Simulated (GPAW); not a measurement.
## ZrCo3B2 (P6/mmm): the Co K absorption edge

Aim: the near-edge shape at the Co K edge of ZrCo3B2 (P6/mmm), and what the core hole does to it.

Method: X-ray absorption from dipole matrix elements to empty bands, plane-wave PAW LDA, in GPAW 26.7.0.

## Step 1: Set-up

It takes space group P6/mmm (No. 191, hexagonal). Conventional cell: a = 4.863 Å, b = 4.863 Å, c = 3.043 Å, α = 90.00°, β = 90.00°, γ = 120.00°. Zr has 6 B at 2.81 Å and 12 Co at 2.87 Å and 2 Zr at 3.04 Å nearest. Co has 4 B at 2.07 Å and 4 Co at 2.43 Å and 4 Zr at 2.87 Å nearest. B has 6 Co at 2.07 Å and 3 B at 2.81 Å and 3 Zr at 2.81 Å nearest. Farther neighbours are not listed.

Coordinates:

```
Zr Co B
1.0
     4.86300    0.00000    0.00000
    -2.43150    4.21148    0.00000
     0.00000    0.00000    3.04300
Zr Co B
1 3 2
Direct
  0.00000 0.00000 0.00000
  0.00000 0.50000 0.50000
  0.50000 0.50000 0.50000
  0.50000 0.00000 0.50000
  0.66667 0.33333 0.00000
  0.33333 0.66667 0.00000
```

## Step 2: The field without a hole

A plain self-consistent run shows whether there is a gap and which moments survive; both decide the set-up of the core-hole run.

scf.py

```python
import numpy as np
from ase import Atoms
from ase.parallel import parprint, paropen
from gpaw import GPAW, PW, FermiDirac, Mixer, MixerDif, setup_paths
from gpaw.test import gen
setup_paths.insert(0, '.')
gen('Co', name='nch1s', xcname='LDA', corehole=(1, 0, 0), write_xml=True)
from gpaw.mpi import world
world.barrier()

atoms = Atoms('ZrCo3B2',
    cell=[[4.863, 0, 0],
     [-2.4315, 4.21148154, 0],
     [0, 0, 3.043]],
    scaled_positions=[[0, 0, 0],
     [0, 0.5, 0.5],
     [0.5, 0.5, 0.5],
     [0.5, 0, 0.5],
     [0.66666667, 0.33333333, 0],
     [0.33333333, 0.66666667, 0]],
    magmoms=[0.0, 3.0, 3.0, 3.0, 0.0, 0.0],
    pbc=True)
atoms.calc = calc = GPAW(legacy_gpaw=True, mode=PW(430, force_complex_dtype=True), xc='LDA', setups={1: 'nch1s'},
    kpts={'size': (6, 6, 8), 'gamma': True}, occupations=FermiDirac(0.05),
    charge=0, mixer=MixerDif(0.05, 8, 50), maxiter=150,
    convergence={'density': 0.0001, 'eigenstates': 1e-6}, txt='scf.txt')
energy = atoms.get_potential_energy() + calc.get_reference_energy()
ef = calc.get_fermi_level()
out = dict(energy=energy, fermi=ef, forces=atoms.get_forces().tolist(), magmoms=atoms.get_magnetic_moments().tolist())
parprint(f'all-electron energy {energy:.4f} eV, Fermi level {ef:.4f} eV')
ev = np.array([[calc.get_eigenvalues(k, s) for k in range(len(calc.get_ibz_k_points()))] for s in range(calc.get_number_of_spins())])
out['homo'], out['lumo'], out['counts'] = ev[ev < ef].max(), ev[ev > ef].min(), sorted(set((ev < ef).sum((0, 2)).tolist()))
out['filled'] = (ev[:, 0] < ef).sum(1).tolist()
import json
with paropen('out.json', 'w') as f:
    json.dump(out, f)
```

Launch:

```
$ OMP_NUM_THREADS=1 mpirun -n 4 gpaw python scf.py
```

Numbers of over 12 decimals in the logs are rounded to 6 here.

Output:

```text
Input parameters:
  convergence: {density: 0.0001,
                eigenstates: 1e-06}
  kpts: {gamma: True,
         size: (6, 6, 8)}
  maxiter: 150
  mixer: {backend: pulay,
          beta: 0.05,
          method: difference,
          nmaxold: 8,
          weight: 50}
  mode: {ecut: 430.0,
         force_complex_dtype: True,
         name: pw}
  occupations: {fixmagmom: False,
                name: fermi-dirac,
                width: 0.05}
  setups: {1: nch1s}

Initialize ...

[... PAW data sets ...]

Reference energy: -212626.591379  # eV

Spin-polarized calculation.
Initial magnetic moment: 9.000000

[... convergence settings ...]
Symmetries present (total): 4
  [... symmetry matrices ...]

288 k-points: 6 x 6 x 8 Monkhorst-Pack grid + [1/12,1/12,1/16]
100 k-points in the irreducible part of the Brillouin zone
       k-points in crystal coordinates                weights
   0:     0.00000000    0.00000000    0.00000000          1/288
   1:     0.00000000    0.00000000    0.12500000          2/288
   2:     0.00000000    0.00000000    0.25000000          2/288
   3:     0.00000000    0.00000000    0.37500000          2/288
   4:     0.00000000    0.00000000    0.50000000          1/288
   5:     0.00000000    0.16666667    0.00000000          2/288
   6:     0.00000000    0.16666667    0.12500000          4/288
   7:     0.00000000    0.16666667    0.25000000          4/288
   8:     0.00000000    0.16666667    0.37500000          4/288
   9:     0.00000000    0.16666667    0.50000000          2/288
          ...
  99:     0.50000000    0.50000000    0.50000000          1/288

Wave functions: Plane wave expansion
  Cutoff energy: 430.000 eV
  Number of coefficients (min, max): 1246, 1282
  Pulay-stress correction: 0.000000 eV/Ang^3 (de/decut=0.000000)
  Using FFTW library
  Wavefunction extrapolation:
    Improved wavefunction reuse through dual PAW basis

Occupation numbers: Fermi-Dirac:
  width: 0.0500  # eV

Eigensolver
   Davidson(niter=2)

Densities:
  Coarse grid: 24*24*15 grid
  Fine grid: 48*48*30 grid
  Total Charge: 0.000000

Density mixing:
  Method: difference
  Backend: pulay
  Linear mixing parameter: 0.05
  old densities: 8
  Width of damping distribution: 1.1
  Damping of long wavelength oscillations: 50

[... Hamiltonian set-up ...]
Number of atoms: 6
Number of atomic orbitals: 48
Number of bands in calculation: 37
Number of valence electrons: 45
Bands to converge: occupied

... initialized

Initializing position-dependent things.

Density initialized from atomic densities
Creating initial wave functions:
  37 bands from LCAO basis set

        Co    Co
                Co
            B    B
          Zr

Atomic positions and initial magnetic moments

Positions:
   0 Zr     0.000000    0.000000    0.000000    ( 0.0000,  0.0000,  0.0000)
   1 Co    -1.215750    2.105741    1.521500    ( 0.0000,  0.0000,  3.0000)
   2 Co     1.215750    2.105741    1.521500    ( 0.0000,  0.0000,  3.0000)
   3 Co     2.431500    0.000000    1.521500    ( 0.0000,  0.0000,  3.0000)
   4 B      2.431500    1.403827    0.000000    ( 0.0000,  0.0000,  0.0000)
   5 B     -0.000000    2.807654    0.000000    ( 0.0000,  0.0000,  0.0000)

Unit cell:
           periodic     x           y           z      points  spacing
  1. axis:    yes    4.863000    0.000000    0.000000    24     0.1755
  2. axis:    yes   -2.431500    4.211482    0.000000    24     0.1755
  3. axis:    yes    0.000000    0.000000    3.043000    15     0.2029

  Lengths:   4.863000   4.863000   3.043000
  Angles:   90.000000  90.000000 120.000000

Effective grid spacing dv^(1/3) = 0.1932

iter:   1   -53.120861                   +9.0186
iter:   2   -54.739403   -0.59  -1.25    +5.0651
iter:   3   -54.756326   -1.06  -1.29    +0.2389
iter:   4   -54.626056   -1.78  -1.51    +0.8572
iter:   5   -54.684193   -2.01  -1.62    +0.5840
iter:   6   -54.634632   -2.38  -1.65    +0.1394
iter:   7   -54.702989   -1.95  -1.74    +0.0792
iter:   8   -54.641285   -2.59  -1.87    +0.0288
iter:   9   -54.615365   -2.89  -2.09    +0.0222
iter:  10   -54.608374   -3.21  -2.42    +0.0035
iter:  11   -54.608460c  -4.38  -3.20    +0.0058
iter:  12   -54.608719c  -4.60  -3.14    +0.0037
iter:  13   -54.608297c  -4.44  -3.11    +0.0003
iter:  14   -54.608293c  -5.46  -3.79    +0.0002
iter:  15   -54.608251c  -5.89  -3.73    +0.0001
iter:  16   -54.608257c  -6.77c -4.14c   +0.0001

Converged after 16 iterations.

Dipole moment: (-0.000000, -0.000000, -0.000000) |e|*Ang

Total magnetic moment: (0.000000, 0.000000, 0.000054)
Local magnetic moments:
   0 Zr ( 0.000000,  0.000000, -0.000004)
   1 Co ( 0.000000,  0.000000,  0.000026)
   2 Co ( 0.000000,  0.000000,  0.000025)
   3 Co ( 0.000000,  0.000000,  0.000026)
   4 B  ( 0.000000,  0.000000, -0.000001)
   5 B  ( 0.000000,  0.000000, -0.000001)

Energy contributions relative to reference atoms: (reference = -212626.591379)

Kinetic:        +32.081067
Potential:      -28.974792
External:        +0.000000
XC:             -58.718005
Entropy (-ST):   -0.026899
Local:           +1.016923
SIC:             +0.000000
--------------------------
Free energy:    -54.621706
Extrapolated:   -54.608257

Spin contamination: 0.000020 electrons
Showing only first 2 kpts
                      Up                     Down
 Kpt  Band  Eigenvalues  Occupancy  Eigenvalues  Occupancy
  0    20     10.33285    1.00000     10.33287    1.00000
  0    21     10.56759    0.99998     10.56761    0.99998
  0    22     11.47713    0.00065     11.47714    0.00065
  0    23     11.52216    0.00027     11.52218    0.00027

  1    20     10.62256    0.99994     10.62257    0.99994
  1    21     10.62266    0.99994     10.62267    0.99994
  1    22     11.19403    0.15814     11.19404    0.15812
  1    23     11.52609    0.00025     11.52612    0.00025

Fermi level: 11.11042

No gap
No difference between direct/indirect transitions

Forces in eV/Ang:
  0 Zr    0.00000    0.00000    0.00000
  1 Co    0.00000    0.00000    0.00000
  2 Co    0.00000    0.00000    0.00000
  3 Co    0.00000    0.00000    0.00000
  4 B    -0.00000    0.00003    0.00000
  5 B     0.00000   -0.00003    0.00000
Scalar-relativistic atomic LDA calculation for Co (Cobalt, Z=27)
Core hole in 1s state (1s occupation: 2.0)
600 radial gridpoints.
|------------------------------------------------|
|------------------------------------------------|
[... the atom generator's iteration count ...]

Energy contributions:
-------------------------
Kinetic:    +1407.487514
XC:           -56.894172
Potential:  -2741.124007
-------------------------
Total:      -1390.530665

state      eigenvalue         ekin         rmax
-----------------------------------------------
1s^2.0 :  -278.329246   360.404936        0.037
2s^2.0 :   -32.958468    66.437405        0.214
2p^6.0 :   -28.277481    64.905163        0.172
3s^2.0 :    -3.742611    14.568668        0.669
3p^6.0 :    -2.407833    12.764863        0.678
3d^7.0 :    -0.310948     8.018762        0.664
4s^2.0 :    -0.208457     1.257002        2.302
4p^0.0 :    -0.050964     0.555593        3.214
-----------------------------------------------
(units: Bohr and Hartree)

Generating PAW setup
Kinetic energy of the core from tauc = 1359.856883
Cutoffs:
rc(s)=1.900
rc(p)=2.000
rc(d)=1.900
rc(vbar)=1.710
rc(comp)=1.900
rc(nct)=2.000

Kinetic energy of the core states: 1348.842173
Charge: 0.0
Core electrons: 18.0
Valence electrons: 9.0
Pseudo-core charge: 1.122927
Shape function alpha=2.770
Pseudo-electron charge 5.474171
state    eigenvalue         norm
--------------------------------
4s(2) :    -0.208457     0.996153
*s    :     0.791543
4p(0) :    -0.050964     0.994237
*p    :     0.949036
3d(7) :    -0.310948     0.336991
*d    :     0.689052
--------------------------------

Diagonalizing with gridspacing h=0.050

state   all-electron     PAW
-------------------------------
4s:      -0.208457    -0.208580
4p:      -0.050964    -0.050994
3d:      -0.310948    -0.311607
*f:                    0.071191
-------------------------------
all-electron energy -212681.1996 eV, Fermi level 11.1104 eV
```

Run time: 47 s. Hardware: 4 MPI ranks of Intel Xeon Platinum 8375C at 2.90GHz (Ice Lake), shared host; peak memory 0.29 GiB; 3.1 min of CPU time.

The mesh shows no gap, so the system is treated as a metal and the core electron is put at the Fermi level (neutral cell).

## Step 3: Spectrum without a core hole, Co atom 2

Without a hole the spectrum is the empty density of states of the right symmetry on the absorber, weighted by matrix elements. It needs only the small cell and serves as the baseline. The data set with a hole of occupation 0 only carries the core orbital.

The absorber has 4 B at 2.07 Å and 4 Co at 2.43 Å (8-fold, site symmetry mmm).

xas.py

```python
import numpy as np
from ase import Atoms
from ase.parallel import parprint, paropen
from gpaw import GPAW, PW, FermiDirac, Mixer, MixerDif, setup_paths
from gpaw.test import gen
setup_paths.insert(0, '.')
gen('Co', name='nch1s', xcname='LDA', corehole=(1, 0, 0), write_xml=True)
from gpaw.mpi import world
world.barrier()

atoms = Atoms('ZrCo3B2',
    cell=[[4.863, 0, 0],
     [-2.4315, 4.21148154, 0],
     [0, 0, 3.043]],
    scaled_positions=[[0, 0, 0],
     [0, 0.5, 0.5],
     [0.5, 0.5, 0.5],
     [0.5, 0, 0.5],
     [0.66666667, 0.33333333, 0],
     [0.33333333, 0.66666667, 0]],
    magmoms=[0.0, 3.0, 3.0, 3.0, 0.0, 0.0],
    pbc=True)
atoms.calc = calc = GPAW(legacy_gpaw=True, mode=PW(430, force_complex_dtype=True), xc='LDA', setups={1: 'nch1s'},
    kpts={'size': (8, 8, 11), 'gamma': True}, occupations=FermiDirac(0.1),
    charge=0, mixer=MixerDif(0.05, 8, 50), maxiter=150,
    convergence={'density': 0.0001, 'eigenstates': 1e-6}, txt='scf.txt')
energy = atoms.get_potential_energy() + calc.get_reference_energy()
ef = calc.get_fermi_level()
out = dict(energy=energy, fermi=ef, forces=atoms.get_forces().tolist(), magmoms=atoms.get_magnetic_moments().tolist())
parprint(f'all-electron energy {energy:.4f} eV, Fermi level {ef:.4f} eV')
ev = np.array([[calc.get_eigenvalues(k, s) for k in range(len(calc.get_ibz_k_points()))] for s in range(calc.get_number_of_spins())])
out['homo'], out['lumo'], out['counts'] = ev[ev < ef].max(), ev[ev > ef].min(), sorted(set((ev < ef).sum((0, 2)).tolist()))
out['filled'] = (ev[:, 0] < ef).sum(1).tolist()

from ase.units import Ha
from gpaw.xas import dipole_matrix_elements
nb = int(calc.get_number_of_electrons() / 2) + 60
top, nb = nb, nb + 8 + nb // 12
nscf = calc.fixed_density(kpts={'size': (4, 4, 6), 'gamma': True}, nbands=nb,
    convergence={'bands': top, 'eigenstates': 5e-3}, maxiter=60, txt='nscf.txt')
cell = atoms.cell.array
ops = [cell.T @ U.T @ np.linalg.inv(cell.T) for U in nscf.wfs.kd.symmetry.op_scc]
E = np.arange(-25, 34, 0.1)
fwhm = np.interp(E, [4, 25], [1.33, 3.5])
Y, X, zero, highest = 0, 0, 1e9, 1e9
for spin in range(nscf.get_number_of_spins()):
    wfs = nscf.wfs
    mine = wfs.bd.get_slice()  # this rank's bands
    A = dipole_matrix_elements(wfs.setups[1])
    eps = np.zeros((wfs.kd.nibzkpts, nb))
    d = np.zeros((3, A.shape[1], wfs.kd.nibzkpts, nb), complex)
    for kpt in wfs.kpt_u:
        if kpt.s == spin and 1 in kpt.P_ani:
            eps[kpt.k, mine] = kpt.eps_n * Ha
            d[:, :, kpt.k, mine] = (kpt.weight * wfs.nspins / 2) ** 0.5 * np.inner(A, kpt.P_ani[1])
    world.sum(eps)
    world.sum(d)
    T = np.einsum('amkn,bmkn->abkn', d, d.conj()).real
    T = sum(np.einsum('ai,ijkn,bj->abkn', R, T, R) for R in ops) / len(ops)
    empty = eps > ef
    zero, highest = min(zero, eps[empty].min()), min(highest, eps[:, top - 1].min())
    lines = [(eps, T, empty)] if spin == 0 else lines + [(eps, T, empty)]
for eps, T, empty in lines:
    f = np.einsum('aakn->akn', T).reshape(3, -1)
    x = eps.ravel() - zero
    w = np.interp(x, E, fwhm) / 2.35482
    g = np.exp(-0.5 * ((E[:, None] - x) / w) ** 2) / (w * (2 * np.pi) ** 0.5)
    Y = Y + (f * empty.ravel()) @ g.T
    X = X + (f * ~empty.ravel()) @ g.T
out.update(E=E.round(2).tolist(), xas=Y.tolist(), xes=X.tolist(), zero=zero, valid=highest - zero, nk=len(eps), nb=nb)
for i in range(0, len(E), 10):
    parprint(f'{E[i]:7.2f}', *(f'{v:10.3e}' for v in Y[:, i]))
import json
with paropen('out.json', 'w') as f:
    json.dump(out, f)
```

Launch:

```
$ OMP_NUM_THREADS=1 mpirun -n 4 gpaw python xas.py
```

Output:

```text
Input parameters:
  convergence: {density: 0.0001,
                eigenstates: 1e-06}
  kpts: {gamma: True,
         size: (8, 8, 11)}
  maxiter: 150
  mixer: {backend: pulay,
          beta: 0.05,
          method: difference,
          nmaxold: 8,
          weight: 50}
  mode: {ecut: 430.0,
         force_complex_dtype: True,
         name: pw}
  occupations: {fixmagmom: False,
                name: fermi-dirac,
[...]
4s:      -0.208457    -0.208580
4p:      -0.050964    -0.050994
3d:      -0.310948    -0.311607
*f:                    0.071191
-------------------------------
all-electron energy -212681.2047 eV, Fermi level 11.1032 eV
 -25.00 1.835e-254 1.890e-254 3.237e-254
 -24.00 1.130e-244 1.143e-244 1.961e-244
 -23.00 4.433e-235 4.395e-235 7.562e-235
 -22.00 1.108e-225 1.076e-225 1.858e-225
[...]
32.00  9.292e-07  1.123e-06  1.143e-06
  33.00  5.871e-07  7.682e-07  7.609e-07
[key lines of the parts left out:]
Converged after 19 iterations.
Dipole moment: (-0.000000, 0.000000, -0.000000) |e|*Ang
Free energy:    -54.667164
Fermi level: 11.10316
```

Run time: 2.1 min. Hardware: 4 MPI ranks; peak memory 0.49 GiB.

The Co K spectrum, Co atom 2, no core hole (energy from the lowest empty level; intensity scaled to a mean of 1 over the first 20 eV; polarised curves are means over the symmetry-equivalent atoms):

| E (eV) | isotropic | ε ⊥ c | ε ∥ c |
| --- | --- | --- | --- |
| -2.0 | 0.00 | 0.00 | 0.00 |
| -1.5 | 0.00 | 0.00 | 0.00 |
| -1.0 | 0.03 | 0.03 | 0.04 |
| -0.5 | 0.14 | 0.12 | 0.18 |
| 0.0 | 0.36 | 0.31 | 0.46 |
| 0.5 | 0.56 | 0.47 | 0.73 |
| 1.0 | 0.62 | 0.48 | 0.91 |
| 1.5 | 0.58 | 0.39 | 0.97 |
| 2.0 | 0.45 | 0.28 | 0.79 |
| 2.5 | 0.32 | 0.22 | 0.53 |
| 3.0 | 0.29 | 0.22 | 0.43 |
| 3.5 | 0.31 | 0.24 | 0.44 |
| 4.0 | 0.32 | 0.25 | 0.47 |
| 4.5 | 0.38 | 0.29 | 0.56 |
| 5.0 | 0.45 | 0.35 | 0.66 |
| 5.5 | 0.47 | 0.39 | 0.63 |
| 6.0 | 0.43 | 0.39 | 0.50 |
| 6.5 | 0.36 | 0.36 | 0.36 |
| 7.0 | 0.32 | 0.35 | 0.24 |
| 7.5 | 0.33 | 0.39 | 0.19 |
| 8.0 | 0.40 | 0.50 | 0.21 |
| 8.5 | 0.54 | 0.68 | 0.27 |
| 9.0 | 0.72 | 0.91 | 0.34 |
| 9.5 | 0.92 | 1.16 | 0.43 |
| 10.0 | 1.10 | 1.38 | 0.53 |
| 10.5 | 1.19 | 1.48 | 0.63 |
| 11.0 | 1.18 | 1.43 | 0.67 |
| 11.5 | 1.10 | 1.32 | 0.66 |
| 12.0 | 1.06 | 1.26 | 0.67 |
| 12.5 | 1.11 | 1.28 | 0.76 |
| 13.0 | 1.21 | 1.34 | 0.95 |
| 13.5 | 1.32 | 1.38 | 1.19 |
| 14.0 | 1.40 | 1.40 | 1.41 |
| 14.5 | 1.47 | 1.42 | 1.58 |
| 15.0 | 1.56 | 1.48 | 1.72 |
| 15.5 | 1.71 | 1.61 | 1.90 |
| 16.0 | 1.90 | 1.77 | 2.14 |
| 16.5 | 2.06 | 1.90 | 2.38 |
| 17.0 | 2.13 | 1.94 | 2.52 |
| 17.5 | 2.06 | 1.86 | 2.46 |
| 18.0 | 1.90 | 1.74 | 2.23 |
| 18.5 | 1.72 | 1.62 | 1.92 |
| 19.0 | 1.59 | 1.56 | 1.65 |
| 19.5 | 1.52 | 1.55 | 1.46 |
| 20.0 | 1.50 | 1.58 | 1.36 |
| 20.5 | 1.51 | 1.61 | 1.30 |
| 21.0 | 1.50 | 1.61 | 1.27 |
| 21.5 | 1.47 | 1.58 | 1.24 |
| 22.0 | 1.42 | 1.52 | 1.22 |
| 22.5 | 1.38 | 1.46 | 1.23 |
| 23.0 | 1.36 | 1.41 | 1.26 |
| 23.5 | 1.36 | 1.39 | 1.31 |
| 24.0 | 1.40 | 1.40 | 1.40 |
| 24.5 | 1.45 | 1.43 | 1.50 |
| 25.0 | 1.51 | 1.45 | 1.62 |
| 25.5 | 1.57 | 1.48 | 1.76 |
| 26.0 | 1.64 | 1.50 | 1.91 |
| 26.5 | 1.74 | 1.56 | 2.10 |
| 27.0 | 1.91 | 1.69 | 2.33 |
| 27.5 | 2.18 | 1.94 | 2.65 |
| 28.0 | 2.59 | 2.35 | 3.07 |
| 28.5 | 3.11 | 2.88 | 3.58 |
| 29.0 | 3.68 | 3.46 | 4.11 |
| 29.5 | 4.15 | 3.95 | 4.55 |
| 30.0 | 4.39 | 4.21 | 4.75 |
| 30.5 | 4.32 | 4.16 | 4.64 |
| 31.0 | 3.96 | 3.81 | 4.24 |
| 31.5 | 3.40 | 3.28 | 3.64 |
| 32.0 | 2.79 | 2.69 | 2.99 |

Main maxima below 30 eV (height): 1.0 eV (0.62), 5.4 eV (0.47), 10.7 eV (1.20) and 17.0 eV (2.13). A K edge sees empty p states, which here mix into the lowest empty bands, so that weight starts at the zero.

The same matrix elements for filled bands give the Co K emission of Co atom 2 (ground-state approximation; energy from the lowest empty level, largest value 1):

| E (eV) | emission |
| --- | --- |
| -24.00 | 0.00 |
| -23.25 | 0.00 |
| -22.50 | 0.00 |
| -21.75 | 0.00 |
| -21.00 | 0.00 |
| -20.25 | 0.00 |
| -19.50 | 0.00 |
| -18.75 | 0.00 |
| -18.00 | 0.00 |
| -17.25 | 0.00 |
| -16.50 | 0.00 |
| -15.75 | 0.00 |
| -15.00 | 0.00 |
| -14.25 | 0.00 |
| -13.50 | 0.00 |
| -12.75 | 0.00 |
| -12.00 | 0.00 |
| -11.25 | 0.01 |
| -10.50 | 0.04 |
| -9.75 | 0.12 |
| -9.00 | 0.23 |
| -8.25 | 0.35 |
| -7.50 | 0.33 |
| -6.75 | 0.17 |
| -6.00 | 0.24 |
| -5.25 | 0.45 |
| -4.50 | 0.70 |
| -3.75 | 0.97 |
| -3.00 | 0.91 |
| -2.25 | 0.70 |
| -1.50 | 0.62 |
| -0.75 | 0.43 |
| 0.00 | 0.19 |
| 0.75 | 0.03 |
| 1.50 | 0.00 |
| 2.25 | 0.00 |
| 3.00 | 0.00 |

Emission maxima: -8.0 eV (0.37) and -3.4 eV (1.00).

(Continued in part 2 of 3.)

[Banner, clock and machine lines of the logs are left out without a mark of their own.]

[Logs are printed without paths, hosts, clocks, repeated set-up lines and the standing remarks that a program may print on its own settings, such as how far it seeks lower states.]

[Hosts, paths, dates, database ids (printed as entryN), source tags and the programs' standing remarks are cut or masked in the printed files.]

[Lists of maxima count a maximum above −3 eV only where it reaches 4 % of the highest in the window and stands out from its surroundings by 2 % of it (1.5 % where it reaches 55 %); shoulders and weaker maxima are passed over, and of the rest the first, up to two pre-edge ones and the few strongest are named.]
